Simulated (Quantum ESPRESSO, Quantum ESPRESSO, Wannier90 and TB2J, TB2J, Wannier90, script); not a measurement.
**MnAu: a test of exchange couplings that could not be completed**

Aim: exchange couplings of MnAu from a Wannier model, and a test of them on the energies of other orders.

Method: PBE, plane waves, collinear spins, in Quantum ESPRESSO, Wannier90 and TB2J.

Most raw output is cut from this account.

## (1) The structure

Symmetry: Pm-3m, No. 221, cubic system. Conventional cell: a = 3.208 Å, b = 3.208 Å, c = 3.208 Å, α = 90.00°, β = 90.00°, γ = 90.00°. Nearest to Mn lie 8 Au at 2.78 Å. Nearest to Au lie 8 Mn at 2.78 Å. Farther neighbours are not listed.

The cell is taken from the Materials Project. The cell comes from a database of computed structures and need not be a phase that has been made.

## (2) Self-consistent run

Isotropic couplings come from the two spin channels of a collinear state, so this run has no spin–orbit coupling. It also sets the energy scale for the windows.

Starting order: parallel moments.

scf.in reads:

```
&control
  calculation = 'scf', prefix = 'w', outdir = './tmp', pseudo_dir = './pseudo'
/
&system
  ibrav = 0, nat = 2, ntyp = 2
  ecutwfc = 82
  occupations = 'smearing', smearing = 'fd', degauss = 0.003675
  nbnd = 29
  nspin = 2
  starting_magnetization(1) = 0.350
/
&electrons
  conv_thr = 1e-09, mixing_beta = 0.4, mixing_mode = 'plain', electron_maxstep = 100
/
CELL_PARAMETERS angstrom
 3.20775807 0.00000000 0.00000000
 0.00000000 3.20775807 0.00000000
 0.00000000 0.00000000 3.20775807
ATOMIC_SPECIES
 Mn 1.0 Mn.upf
 Au 1.0 Au.upf
ATOMIC_POSITIONS crystal
 Mn 0.50000000 0.50000000 0.50000000
 Au 0.00000000 0.00000000 0.00000000
K_POINTS automatic
 7 7 7 0 0 0
```

The run is started by

```
OMP_NUM_THREADS=1 mpirun -n 4 pw.x -nk 4 -in scf.in > scf.out
```

It took 10 s on 4 MPI ranks of Arm Neoverse V2, shared host; 40 s of CPU time.

Numbers from this step:

```yaml
fermi_energy: 17.51 eV
magnetization: 4.32 μB
absolute_magnetization: 4.43 μB
```

Spin moment in the sphere by atom:

| atom | spin moment in the sphere (μB) |
| --- | --- |
| Mn1 | 4.07 |
| Au2 | 0.13 |

The run ends ferromagnetic, in the typed pattern.

## (3) Non-self-consistent run

This interface needs every point of a uniform mesh, without symmetry, and many empty states for the outer window.

nscf.in reads:

```
&control
  calculation = 'nscf', prefix = 'w', outdir = './tmp', pseudo_dir = './pseudo', verbosity = 'low'
/
&system
  ibrav = 0, nat = 2, ntyp = 2
  ecutwfc = 82
  occupations = 'smearing', smearing = 'fd', degauss = 0.003675
  nbnd = 46
  nspin = 2
  starting_magnetization(1) = 0.350
  nosym = .true., noinv = .true.
/
&electrons
  conv_thr = 1e-09, mixing_beta = 0.4, mixing_mode = 'plain', electron_maxstep = 100, diago_full_acc = .true.
/
CELL_PARAMETERS angstrom
 3.20775807 0.00000000 0.00000000
 0.00000000 3.20775807 0.00000000
 0.00000000 0.00000000 3.20775807
ATOMIC_SPECIES
 Mn 1.0 Mn.upf
 Au 1.0 Au.upf
ATOMIC_POSITIONS crystal
 Mn 0.50000000 0.50000000 0.50000000
 Au 0.00000000 0.00000000 0.00000000
K_POINTS crystal
64
 0.0000000000 0.0000000000 0.0000000000 0.01562500
 0.0000000000 0.0000000000 0.2500000000 0.01562500
 0.0000000000 0.0000000000 0.5000000000 0.01562500
 ... (the rest of the uniform mesh)
```

The run is started by

```
OMP_NUM_THREADS=1 mpirun -n 4 pw.x -nk 4 -in nscf.in > nscf.out
```

Elapsed: 32 s, on 4 MPI ranks; 2.2 min of CPU time.

## (4) The interface to Wannier90, spin up

Overlaps and projections are written for Wannier90; the same call with spin_component = 'down' serves the other channel.

pw2wan.in reads:

```
&inputpp
  outdir = './tmp', prefix = 'w', seedname = 'w_up'
  write_mmn = .true., write_amn = .true., spin_component = 'up'
/
```

The run is started by

```
OMP_NUM_THREADS=1 mpirun -n 4 pw2wannier90.x -in pw2wan.in > pw2wannier90_up.out
```

The job ended after 9.4 s (4 MPI ranks).

## (5) Wannier90, spin up

Wannier90 first disentangles the subspace, then fixes the gauge.

w_up.win reads:

```
num_wann = 18
num_bands = 38
exclude_bands = 1-8
dis_win_max = 57.18
dis_froz_max = 20.51
dis_num_iter = 200
dis_conv_tol = 1e-7
dis_mix_ratio = 0.8
num_iter = 100
conv_tol = 1e-6
conv_window = 4
num_print_cycles = 50
guiding_centres = true
write_hr = true
write_xyz = true
begin projections
f=0.500000,0.500000,0.500000:s;p;d
f=0.000000,0.000000,0.000000:s;p;d
end projections
begin unit_cell_cart
ang
 3.20775807 0.00000000 0.00000000
 0.00000000 3.20775807 0.00000000
 0.00000000 0.00000000 3.20775807
end unit_cell_cart
begin atoms_frac
Mn 0.50000000 0.50000000 0.50000000
Au 0.00000000 0.00000000 0.00000000
end atoms_frac
mp_grid = 4 4 4
begin kpoints
 0.0000000000 0.0000000000 0.0000000000
 0.0000000000 0.0000000000 0.2500000000
 0.0000000000 0.0000000000 0.5000000000
 ... (the rest of the uniform mesh)
end kpoints
```

The run is started by

```
OMP_NUM_THREADS=1 mpirun -n 4 wannier90.x w_up > wannier90_up.out
```

This step gave:

* gauge-invariant spread: 12.26 Å²
* diagonal spread: 0.006088 Å²
* off-diagonal spread: 3.596 Å²
* total spread: 15.86 Å²

Interpolated by postw90 (geninterp) along a path through the zone, the model misses the run's bands near the Fermi energy by 54 meV r.m.s. (181 meV at most).

## (6) Wannier90, spin down

w_dn.win is the same file as w_up.win; the overlaps are those of the other spin channel.

The run is started by

```
OMP_NUM_THREADS=1 mpirun -n 4 wannier90.x w_dn > wannier90_dn.out
```

This step gave:

```
gauge-invariant spread : 12.71 Å²
diagonal spread        : 0.002727 Å²
off-diagonal spread    : 3.003 Å²
total spread           : 15.72 Å²
```

Interpolated by postw90 (geninterp) along a path through the zone, the model misses the run's bands near the Fermi energy by 18 meV r.m.s. (64 meV at most).

## (7) Couplings by TB2J

The run is started by

```
OMP_NUM_THREADS=1 wann2J.py --posfile POSCAR --efermi 17.5068 --kmesh 7 7 7 --elements Mn --prefix_up w_up --prefix_down w_dn --emin -10.5 --nz 60 --rcut 8 --np 1 --output_path TB2J_results > tb2j.out
```

The first shells as TB2J gives them (meV; mean, least and largest), not tested:

| pair | distance (Å) | pairs | mean | least | largest |
| --- | --- | --- | --- | --- | --- |
| Mn-Mn | 3.208 | 6 | -2.63 | -16.8 | 10.4 |
| Mn-Mn | 4.536 | 12 | 2.05 | -1.05 | 4.56 |
| Mn-Mn | 5.556 | 8 | -10.7 | -12.9 | -8.36 |
| Mn-Mn | 6.416 | 6 | -1.96 | -2.66 | -1.57 |
| Mn-Mn | 7.173 | 24 | 0.759 | -1.26 | 1.97 |

## (8) Order ferro +

order.in reads:

```
&control
  calculation = 'scf', prefix = 'w', outdir = './tmp', pseudo_dir = './pseudo'
/
&system
  ibrav = 0, nat = 2, ntyp = 2
  ecutwfc = 82
  occupations = 'smearing', smearing = 'fd', degauss = 0.003675
  nspin = 2
  starting_magnetization(1) = 0.350
/
&electrons
  conv_thr = 1e-07, mixing_beta = 0.25, mixing_mode = 'local-TF', electron_maxstep = 100
/
CELL_PARAMETERS angstrom
 3.20775807 0.00000000 0.00000000
 0.00000000 3.20775807 0.00000000
 0.00000000 0.00000000 3.20775807
ATOMIC_SPECIES
 Mn 1.0 Mn.upf
 Au 1.0 Au.upf
ATOMIC_POSITIONS crystal
 Mn 0.50000000 0.50000000 0.50000000
 Au 0.00000000 0.00000000 0.00000000
K_POINTS automatic
 9 9 9 0 0 0
```

The run is started by

```
OMP_NUM_THREADS=1 mpirun -n 4 pw.x -nk 4 -in order.in > order.out
```

Run time: 12 s. Hardware: 4 MPI ranks.

The run ends ferromagnetic, with a largest moment of 4.01 μB and 0.007 eV an atom from the first run.

## (9) Order antiferro q=(0,1/2,1/2) +−

order.in reads:

```
&control
  calculation = 'scf', prefix = 'w', outdir = './tmp', pseudo_dir = './pseudo'
/
&system
  ibrav = 0, nat = 4, ntyp = 3
  ecutwfc = 82
  occupations = 'smearing', smearing = 'fd', degauss = 0.003675
  nspin = 2
  starting_magnetization(1) = 0.350
  starting_magnetization(2) = -0.350
/
&electrons
  conv_thr = 1e-07, mixing_beta = 0.25, mixing_mode = 'local-TF', electron_maxstep = 100
/
CELL_PARAMETERS angstrom
 3.20775807 0.00000000 0.00000000
 0.00000000 6.41551614 0.00000000
 0.00000000 3.20775807 3.20775807
ATOMIC_SPECIES
 Mn1 1.0 Mn.upf
 Mn2 1.0 Mn.upf
 Au 1.0 Au.upf
ATOMIC_POSITIONS crystal
 Mn1 0.50000000 0.00000000 0.50000000
 Mn2 0.50000000 0.50000000 0.50000000
 Au 0.00000000 0.00000000 0.00000000
 Au 0.00000000 0.50000000 0.00000000
K_POINTS automatic
 9 9 9 0 0 0
```

The job ended after 2.4 min (4 MPI ranks).

The run ends antiferromagnetic, with a largest moment of 3.98 μB and 0.051 eV an atom from the first run.

## (10) Order antiferro q=(0,0,1/2) +−

This run holds the same structure in another cell (b 6.416 → 3.208 Å, c 4.536 → 6.416 Å, α 45.0 → 90.0°).

order.in, as its differences from that of step 9:

```diff
@@ -16,4 +16,4 @@
  3.20775807 0.00000000 0.00000000
- 0.00000000 6.41551614 0.00000000
- 0.00000000 3.20775807 3.20775807
+ 0.00000000 3.20775807 0.00000000
+ 0.00000000 0.00000000 6.41551614
 ATOMIC_SPECIES
@@ -23,7 +23,7 @@
 ATOMIC_POSITIONS crystal
- Mn1 0.50000000 0.00000000 0.50000000
- Mn2 0.50000000 0.50000000 0.50000000
+ Mn1 0.50000000 0.50000000 0.25000000
+ Mn2 0.50000000 0.50000000 0.75000000
  Au 0.00000000 0.00000000 0.00000000
- Au 0.00000000 0.50000000 0.00000000
+ Au 0.00000000 0.00000000 0.50000000
 K_POINTS automatic
- 9 9 9 0 0 0
+ 9 9 5 0 0 0
```

It took 63 s on 4 MPI ranks; 4.2 min of CPU time.

The run ends antiferromagnetic, with a largest moment of 3.98 μB and -0.047 eV an atom from the first run.

## (11) Results

```
test of the couplings : not completed
```

**Reading.** The Wannier model misses the run's bands near the Fermi energy by more than the limits of 50 meV r.m.s. or 400 meV, so its couplings aren't tested.

[Logs and program files are shortened in this print: banners, set-up blocks, solver, clock and traceback lines can be left out without a mark of their own.]

[Logs are printed without paths, hosts, clocks, repeated set-up lines and the standing remarks that a program may print on its own settings, such as how far it seeks lower states.]

[Hosts, paths, dates, database ids (printed as entryN), source tags and the programs' standing remarks are cut or masked in the printed files.]

[Where a cell is said to come from a database of computed structures, the database is the Materials Project.]

[Lattice constants of own cells that a recipe calls measured were typed without a cited source.]

[This study's Quantum ESPRESSO runs used version 7.5.]
